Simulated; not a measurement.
# Vibrations at H_i in TiAl2O5 (Cmcm)

Aim: the vibrational modes that H_i brings to TiAl2O5 (Cmcm) at charge +1. Model: a cell of 64 host atoms with 1 H put in, relaxed beforehand.

Method: plane-wave PAW DFT, LDA; finite-displacement force constants among the atoms nearest to a defect, the others at rest.

### 1. The starting structure

The cell holds 65 atoms: 8 Ti, 16 Al, 40 O and 1 H. Cell: a = 7.148 Å, b = 9.270 Å, c = 9.542 Å, α = 90.0°, β = 90.0°, γ = 90.0°. It derives from TiAl2O5 (space group Cmcm). Nearest the centre at fractional (0.125, 0.336, 0.439): O20 at 0.89 Å, Al11 at 1.01 Å, H65 at 1.43 Å, O17 at 2.03 Å, O25 at 2.08 Å, O31 at 2.19 Å, O29 at 2.22 Å, Al10 at 2.39 Å. The cell carries charge +1.

The cell's shortest repeat is 7.1 Å.

### 2. Vibrational modes, charge +1

Forces under small displacements give the force constants. A mode that lives on the defect needs only the atoms around it, at up to six displacements each.

The 6 atoms nearest to the defect's light atom are displaced in turn, the others stay at rest.

Input file phon.qp1/input.yaml:

```yaml
crystal:
  lattice:
    - [7.14781407, 0.0, 0.0]
    - [0.0, 9.27001454, 0.0]
    - [0.0, 0.0, 9.54202635]
  atoms:
    - { symbol: Ti, position: [-0.00157156656, 0.68652449452, 0.24758427736] }
    - { symbol: Ti, position: [0.24861068167, 0.1778291226, 0.24039616845] }
    - { symbol: Ti, position: [-0.00370787506, 0.31062282525, 0.74878931244] }
    - { symbol: Ti, position: [0.24861525516, 0.80691060517, 0.74840102105] }
    - { symbol: Al, position: [-0.00221992179, 0.63767096677, 0.94229048544] }
    - { symbol: Al, position: [0.24861594109, 0.13736607597, 0.93786259663] }
    - { symbol: Al, position: [-0.00121179077, 0.3591958013, 0.05318708236] }
    - { symbol: Al, position: [0.24861573871, 0.85408025411, 0.05116002306] }
    - { symbol: Al, position: [-0.0026843666, 0.64002245939, 0.55350378615] }
    - { symbol: Al, position: [0.24861347424, 0.13447951892, 0.56474355103] }
    - { symbol: Al, position: [-0.01288762799, 0.35898064314, 0.43898164855] }
    - { symbol: Al, position: [0.24861435849, 0.86026786253, 0.44162768189] }
    - { symbol: O, position: [-0.00109503858, 0.81022138956, 0.06440634389] }
    - { symbol: O, position: [0.24860982389, 0.30921817392, 0.06365120951] }
    - { symbol: O, position: [-0.00234307569, 0.18536966692, 0.93132678956] }
    - { symbol: O, position: [0.24861756646, 0.68371504769, 0.93043953548] }
    - { symbol: O, position: [3.056334e-05, 0.18693425579, 0.5640281928] }
    - { symbol: O, position: [0.24861513893, 0.68334877753, 0.56425976027] }
    - { symbol: O, position: [-0.00065246009, 0.8121478771, 0.43058674765] }
    - { symbol: O, position: [0.24860864806, 0.33774740792, 0.45368872372] }
    - { symbol: O, position: [0.00022162107, 0.5428012495, 0.11587629573] }
    - { symbol: O, position: [0.24860470316, 0.0400620494, 0.11403089969] }
    - { symbol: O, position: [-0.00359001089, 0.45282791663, 0.87973898247] }
    - { symbol: O, position: [0.24862200745, 0.95185016059, 0.87953118693] }
    - { symbol: O, position: [0.00346860616, 0.25884400991, 0.25573780658] }
    - { symbol: O, position: [0.24861402018, 0.76237078782, 0.24834868075] }
    - { symbol: O, position: [-0.00175657387, 0.73466774202, 0.74774564086] }
    - { symbol: O, position: [0.24861417644, 0.23473246041, 0.74852118615] }
    - { symbol: O, position: [-0.00676533418, 0.54392579404, 0.380193845] }
    - { symbol: O, position: [0.24861308897, 0.05280789445, 0.3851684134] }
    - { symbol: O, position: [0.0021497911, 0.45356364326, 0.61501325639] }
    - { symbol: O, position: [0.2486056082, 0.95014325674, 0.61632086279] }
    - { symbol: Ti, position: [0.49880341058, 0.68652840216, 0.24758958861] }
    - { symbol: Ti, position: [0.74861355441, 0.18312995664, 0.2483169275] }
    - { symbol: Ti, position: [0.50093251813, 0.31062936804, 0.74879639443] }
    - { symbol: Ti, position: [0.74861585459, 0.810114564, 0.74868807283] }
    - { symbol: Al, position: [0.49945145184, 0.63766934175, 0.9422990842] }
    - { symbol: Al, position: [0.74861384604, 0.1361546441, 0.94354548149] }
    - { symbol: Al, position: [0.49843639906, 0.3591890469, 0.05320243822] }
    - { symbol: Al, position: [0.74861571975, 0.85661155273, 0.05376667643] }
    - { symbol: Al, position: [0.49991481417, 0.6400252057, 0.55351320045] }
    - { symbol: Al, position: [0.74860990031, 0.13618452631, 0.55538105808] }
    - { symbol: Al, position: [0.51010556159, 0.35899022704, 0.43899359533] }
    - { symbol: Al, position: [0.74861674507, 0.85791163263, 0.44251735425] }
    - { symbol: O, position: [0.4983264419, 0.81022211853, 0.06440986171] }
    - { symbol: O, position: [0.74861843505, 0.30963831405, 0.06894896343] }
    - { symbol: O, position: [0.49957410005, 0.18537138852, 0.93133916097] }
    - { symbol: O, position: [0.74861344429, 0.68485462976, 0.93131358256] }
    - { symbol: O, position: [0.49719067427, 0.18693058903, 0.56402850638] }
    - { symbol: O, position: [0.74861677362, 0.68608979789, 0.56470690417] }
    - { symbol: O, position: [0.49788458047, 0.81215341127, 0.43058746779] }
    - { symbol: O, position: [0.74861299395, 0.30931063081, 0.43178717031] }
    - { symbol: O, position: [0.49701735751, 0.54280120007, 0.11588529045] }
    - { symbol: O, position: [0.74861593897, 0.04193917099, 0.11695434335] }
    - { symbol: O, position: [0.50079928387, 0.45282514464, 0.8797493871] }
    - { symbol: O, position: [0.74861130546, 0.95259512531, 0.88091830034] }
    - { symbol: O, position: [0.49375589711, 0.25884976905, 0.25572406596] }
    - { symbol: O, position: [0.7486158035, 0.76101531384, 0.24730664868] }
    - { symbol: O, position: [0.49898862846, 0.73466815975, 0.74773941984] }
    - { symbol: O, position: [0.74860956519, 0.23566617442, 0.74632661846] }
    - { symbol: O, position: [0.50398687026, 0.54393436198, 0.38020169371] }
    - { symbol: O, position: [0.74861975093, 0.04299796396, 0.38075953058] }
    - { symbol: O, position: [0.49511701923, 0.45356705869, 0.6150242212] }
    - { symbol: O, position: [0.74861824456, 0.95268635593, 0.61624236121] }
    - { symbol: H, position: [0.24856263362, 0.41155904445, 0.53111324225] }
  host:
    repeats: [2, 1, 1]
    atoms:
      - { symbol: Ti, position: [0.0, 0.68635935, 0.25] }
      - { symbol: Ti, position: [0.5, 0.18635935, 0.25] }
      # ... 30 more atoms of the perfect host
total_charge: 1
basis:
  ecutwfc: 420
  xc_grid: 2
hamiltonian:
  xc: lda
kpoints:
  mp_grid: { grid: [1, 1, 1] }
scf:
  occupations: { method: fermi_dirac, width: 0.01 }
  max_iter: 60
output: {}
checkpoint:
  read: "../qp1.relax_smeared.run"
  write: "../phon.qp1.run"
  compress: false
  write_wavefunctions: false
  write_every: 100000
phonons:
  supercell: [1, 1, 1]
  displaced_sites: [10, 19, 30, 42, 62, 64]
```

Started as:

```bash
> dft run input.yaml --threads 4 --pin off --max-ram 7536MiB --backend cpu --events-out ev --progress --plain --runs-dir out
```

Numbers of over 12 decimals in the logs are rounded to 6 here.

Log:

```text
[... repeated set-up lines and file paths are left out, and long positions are rounded to six places ...]
Engine: dft, x86_64-unknown-linux-gnu
Pseudopotentials: kind: paw
Pseudopotential: Ti, paw, valence charge 12, recommended cutoff 420 eV (normal), Ti.paw
Pseudopotential: Al, paw, valence charge 3, recommended cutoff 420 eV (normal), Al.paw
Pseudopotential: O, paw, valence charge 6, recommended cutoff 420 eV (normal), O.paw
Pseudopotential: H, paw, valence charge 1, recommended cutoff 420 eV (normal), H.paw
Functional definition: SPW92
  exchange = slater_x
  correlation = pw_c
Crystal: 65 atoms, lattice volume = 632.258 Å³
Basis set: ecut = 420 eV, 12331 PW (Γ), exchange–correlation on 96×128×128 points (8 copies of the dense FFT grid, shifted against one another)
Bands: 257, of which v1, the nominal top of the filled ones, is band 192 counted from 1 (191 counted from 0)
Symmetry: 1 space group operations
k-points: 1
Non-local potential: Ti, projectors of the file, l = 0: 3, l = 1: 2, l = 2: 3, l = 3: 1
Non-local potential: Al, projectors of the file, l = 0: 2, l = 1: 2, l = 2: 1
Non-local potential: O, projectors of the file, l = 0: 2, l = 1: 2, l = 2: 1
Non-local potential: H, projectors of the file, l = 0: 2, l = 1: 1
PAW form: soft (Blöchl's): semilocal exchange-correlation on the pseudo side does not see the compensation charge
PAW frozen core: Ti, regenerated for the run's functional, and the local potential with it (the file was generated under x = pbe(κ = 0.804, μ = 0.219515), c = pbe(β = 0.066725))
PAW frozen core: Al, regenerated for the run's functional, and the local potential with it (the file was generated under x = pbe(κ = 0.804, μ = 0.219515), c = pbe(β = 0.066725))
PAW frozen core: O, regenerated for the run's functional, and the local potential with it (the file was generated under x = pbe(κ = 0.804, μ = 0.219515), c = pbe(β = 0.066725))
PAW one-centre angular grid: Ti, 590 points (default); XC on 64 Gauss nodes
PAW one-centre angular grid: Al, 110 points (default); XC on 64 Gauss nodes
PAW one-centre angular grid: O, 110 points (default); XC on 64 Gauss nodes
PAW one-centre angular grid: H, 110 points (default); XC on 64 Gauss nodes
Initial density: read from a saved state, or passed on in memory by an earlier SCF of this step, an earlier step, the calling program or the single point that the run made first
Stability of the state it starts from, as read at its close in the unpolarized treatment: not read negative (Ritz values of 1 − χ₀K, real part plus size of imaginary part, from 1.2 to 1.7, by its mixing steps under no symmetry)
Initial wavefunctions: those read from a saved state, or passed on in memory by an earlier step or the calling program
Functional: x = slater, c = lda
iter 1 solved again at ethr=7.63e-12 eV; its pass at ethr=3.10e-3 eV (dr2=2.93e-8 eV) is discarded
SCF iter   1: F=—  HF=-50143.990733 eV  |F-HF|=—  |Δ(HF+E_count)|=         —  Δρ=1.83e-6  dr2=2.92e-8  ethr=7.63e-12  ⟨swp⟩=2.0  Hψ=722  notcnv=0
preconditioner: auto → Resta (q_TF=auto, 2.511 Å⁻¹)  ε∞=5.1  [insulator: Δε(μ)=3.048 eV  Ē_g=13.056 eV  σ=0.010 eV  W_gap=1.00  n_scr=160 (ndim 8)  ℏωp=26.4 eV  f_vac=0.048  D(μ)=0.00/eV (n_scr^D=0)  ε∞_Penn≈5.1]
SCF iter   2: F=—  HF=-50143.990733 eV  |F-HF|=—  |Δ(HF+E_count)|=   2.38e-9  Δρ=9.80e-7  dr2=1.13e-8  ethr=7.59e-12  ⟨swp⟩=2.0  Hψ=354  notcnv=0
SCF iter   3: F=—  HF=-50143.990733 eV  |F-HF|=—  |Δ(HF+E_count)|=  2.47e-10  Δρ=6.98e-7  dr2=5.04e-9  ethr=2.95e-12  ⟨swp⟩=3.0  Hψ=418  notcnv=0
SCF iter   4: F=—  HF=-50143.990733 eV  |F-HF|=—  |Δ(HF+E_count)|=  2.47e-10  Δρ=4.04e-7  dr2=1.07e-9  ethr=1.31e-12  ⟨swp⟩=2.0  Hψ=412  notcnv=0
SCF iter   5: F=-50143.990733 eV  HF=-50143.990733 eV  |F-HF|=7.28e-12  |Δ(HF+E_count)|=  2.04e-10  Δρ=1.07e-7  dr2=5.05e-11  ethr=1.00e-12  ⟨swp⟩=3.0  Hψ=860  notcnv=0
SCF 1 converged in 5 iterations: F = -50143.990733 eV  dr2 = 5.05e-11
[...]
SCF 7 converged in 5 iterations: F = -50143.990666 eV  dr2 = 2.56e-12
[...]
SCF 8 converged in 9 iterations: F = -50143.990724 eV  dr2 = 2.75e-12
[...]
SCF 9 converged in 5 iterations: F = -50143.990722 eV  dr2 = 2.18e-12
[...]
SCF 10 converged in 9 iterations: F = -50143.990676 eV  dr2 = 4.74e-12
[...]
SCF 11 converged in 5 iterations: F = -50143.990681 eV  dr2 = 2.85e-12
[...]
SCF 12 converged in 10 iterations: F = -50143.990672 eV  dr2 = 2.86e-12
[...]
SCF 13 converged in 5 iterations: F = -50143.990674 eV  dr2 = 3.53e-12
[...]
SCF 14 converged in 10 iterations: F = -50143.990664 eV  dr2 = 2.30e-12
[...]
SCF 33 converged in 5 iterations: F = -50143.990636 eV  dr2 = 4.14e-12
[...]
SCF 34 converged in 11 iterations: F = -50143.990652 eV  dr2 = 3.37e-12
[...]
SCF 35 converged in 5 iterations: F = -50143.990684 eV  dr2 = 3.56e-12
[...]
SCF 36 converged in 10 iterations: F = -50143.990699 eV  dr2 = 5.33e-12
[...]
SCF 37 converged in 5 iterations: F = -50143.990675 eV  dr2 = 3.56e-12
SCF converged after 5 iterations
Free energy (F): -50143.990733 eV
Harris-Foulkes:  -50143.990733 eV  (|F-HF|=7.28e-12)
Internal energy: -50143.990733 eV  (E = F + TS)
E sigma→0 (E₀):  -50143.990733 eV
Fermi energy:    8.504240 eV
--- Per-component energies (eV) ---
  E_band       = -1809.476936
  E_kinetic    = 9705.285044
  E_local      = -24383.503959  (includes V_loc(G=0)·N_el)
  E_nonlocal   = 2208.556585
  E_hartree    = 9405.691738
  E_xc         = -4360.099081
  E_vxc        = -5246.636065  (∫ρ·V_xc dr)
  E_paw        = -20973.010924  (= ΣΔE_a)
  E_vpaw       = -2904.663371  (= ΣTr[D̂ρ^β])
  E_aug_tail   = 0.101254  (compensation charges beyond the density's cutoff)
  E_ewald      = -21754.387316
  E_core_change = 7.375927  (= ΣΔE_core)
  E_smearing   = -0.000000  (= −TS)
  E_closure    = -0.000000  (closes the sum)
  E_deformation_potential = 17.575296  (in the stress; not in F)
  Σ components = -50143.990733   (vs F -50143.990733, Δ=0.00e0)
--- Forces (eV/Å), atoms counted from 1 ---
  atom   1  Ti    -0.00062859     0.00068080    -0.00131321
  atom   2  Ti    -0.00003706     0.00191832     0.00319665
  [... 7 atoms left out ...]
  atom  10  Al    -0.00019726    -0.00763305     0.00702947
  atom  11  Al     0.00344882    -0.00629200     0.00479206
  [... 5 atoms left out ...]
  atom  17  O     -0.00208462    -0.00059691    -0.00185711
  [... 2 atoms left out ...]
  atom  20  O      0.00092842     0.00530856    -0.00426246
  [... 4 atoms left out ...]
  atom  25  O     -0.00547932     0.00052501    -0.00250628
  [... 3 atoms left out ...]
  atom  29  O     -0.00179641     0.00638391     0.00428484
  [... 1 atom left out ...]
  atom  31  O      0.00094356    -0.00004115     0.00041398
  [... 20 atoms left out ...]
  atom  52  O     -0.00144669     0.00068985     0.00253036
  [... 12 atoms left out ...]
  atom  65  H      0.00045631    -0.00112276    -0.00060495
  max |Σ_I F_I| component: 1.82e-6 eV/Å
--- Band table (eV) ---
  k-point 0: bands = ["-48.6254", "-48.5985", "-48.5760", "-48.5707", [... 249 left out ...] "17.7165", "17.7469", "17.7724", "17.9423"]
--- Phonons: 36 displaced members + reference (amplitude 0.0025 Å, Σ member SCF iterations 274) ---
  symmetry images taken by strict's conditions (phonons.symmetry_images: auto; settled by no image being taken that strict refuses)
  force constants formed among 6 of 65 sites (Al 10, O 19, O 30, Al 42, O 62, H 64); the other 59 at rest. The modes move the named sites alone.
  the frequencies, the zero-point energy and the sums are of the block with the acoustic sum rule laid on its rows. Row sums over every site: 2.4e-4 eV/Å² at the most
  transpose residual: 2.6e-4 eV/Å²
  largest component of a force at the reference: 6.8e-3 eV/Å on a named site, 8.2e-3 eV/Å on a site at rest
  frequencies among the named sites at Γ of the cell (cm⁻¹): 237.20 259.46 305.84 326.59 346.30 390.83 402.40 440.08 457.79 514.37 546.71 598.16 663.69 719.90 725.54 791.34 1002.27 3154.37
  unstable modes among the named sites: 0
  frequencies as built, with no sum rule (cm⁻¹): 237.20 259.46 305.84 326.59 346.30 390.83 402.40 440.08 457.79 514.37 546.71 598.16 663.69 719.91 725.54 791.35 1002.28 3154.38
  zero-point energy: 0.736641 eV/cell   skipped modes (ω ≤ 0): 0
  not written: the harmonic force-constant file, the file of eigenvectors (these modes' are written with the force constants), the density of states and the dispersion, which are of every site
```

Run time: 72 s. Hardware: 4 threads of Intel Xeon Platinum 8488C (Sapphire Rapids), shared host; peak memory 0.88 GiB.

Frequencies (cm⁻¹): 237, 259, 306, 327, 346, 391, 402, 440, 458, 514, 547, 598, 664, 720, 726, 791, 1002, 3154.

The highest modes, neighbours within 0.3 cm⁻¹ together, with the atoms that hold the largest share of the mass-weighted motion:

| mode (cm⁻¹) | modes | mostly on | share |
| --- | --- | --- | --- |
| 3154 | 1 | H65 | 0.94 |
| 1002 | 1 | H65 | 0.89 |
| 791 | 1 | H65 and 3 O | 0.96 |
| 726 | 1 | 2 O atoms | 0.96 |
| 720 | 1 | H65 and 3 O | 0.99 |
| 664 | 1 | O20 | 0.75 |
| 598 | 1 | 2 Al atoms | 0.90 |
| 547 | 1 | 3 O atoms | 0.88 |
| 514 | 1 | 3 O atoms | 0.84 |
| 458 | 1 | 2 Al atoms | 0.91 |
| 440 | 1 | 2 Al atoms | 0.92 |
| 402 | 1 | O20 and 2 Al | 0.93 |

Displacements in the mode at 3154 cm⁻¹, the longest set to 1:

```csv
atom,x,y,z
H65,0.00,-0.69,-0.73
O20,0.00,0.04,0.04
```

The same force constants with one atom's mass changed (harmonic; one of equivalent atoms and modes; a selection: the three modes with most weight on each atom were tried, and rows pass where the shift fits the atom's share). 0.113 u is the muon, whose zero-point motion makes the harmonic value poor.

```
atom  mass (u)  new mass (u)  mode (cm⁻¹)  with the new mass (cm⁻¹)  old over new
 H65     1.008         0.113         3154                      9175         0.344
 H65     1.008         2.014         3154                      2293         1.376
 H65     1.008         2.014         1002                       774         1.294
 H65     1.008         3.016         3154                      1924         1.640
 O20    15.999        17.999          664                       636         1.044
 O31    15.999        17.999          547                       538         1.016
 O20    15.999        17.999          402                       394         1.022
 O20    15.999        17.999          306                       293         1.045
 O31    15.999        17.999          237                       230         1.032
```

### 3. Summary of results

```yaml
atoms_displaced: 6
highest_modes: 3154, 1002, 791, 726 cm⁻¹
highest_mode_lies_on: H65, share 0.94
```

The highest mode among the displaced atoms lies at 3154 cm⁻¹, with a share of 0.94 on H65. More than 3 % above the host's highest zone-centre mode (953 cm⁻¹, from a linear-response run of the host's unit cell, which may be at another functional or a lower cutoff, so it is good to some per cent) lie 3154 cm⁻¹ (H65), 1002 cm⁻¹ (H65). A mode above the host's spectrum can't spread into the crystal, and holding atoms can only lower the highest mode, so that one is local unless the host has higher modes off the zone centre. In the relaxed cell the nearest neighbours of H65 are O20 at 1.01 Å, O31 at 1.97 Å and O63 at 1.97 Å. Deuterium moves the 3154 cm⁻¹ mode to 2293 cm⁻¹, a ratio of 1.376 against √2 = 1.414 for a hydrogen on a fixed wall. These values are harmonic: anharmonicity lowers a free stretch of hydrogen by some per cent, and for hydrogen in a short hydrogen bond or a bridge it is much larger. Limits: harmonic modes at zero temperature, the far atoms held, one cell of 65 atoms sampled at the zone centre, and LDA's own bond lengths, which move frequencies by a few per cent.

[Logs are printed without paths, hosts, clocks, repeated set-up lines and the standing remarks that a program may print on its own settings, such as how far it seeks lower states.]

[Hosts, paths, dates, database ids (printed as entryN), source tags and the programs' standing remarks are cut or masked in the printed files.]

[For some hosts the program warned that the k-mesh of the response run may be too coarse for force constants and the static dielectric constant; such warnings are not shown here.]
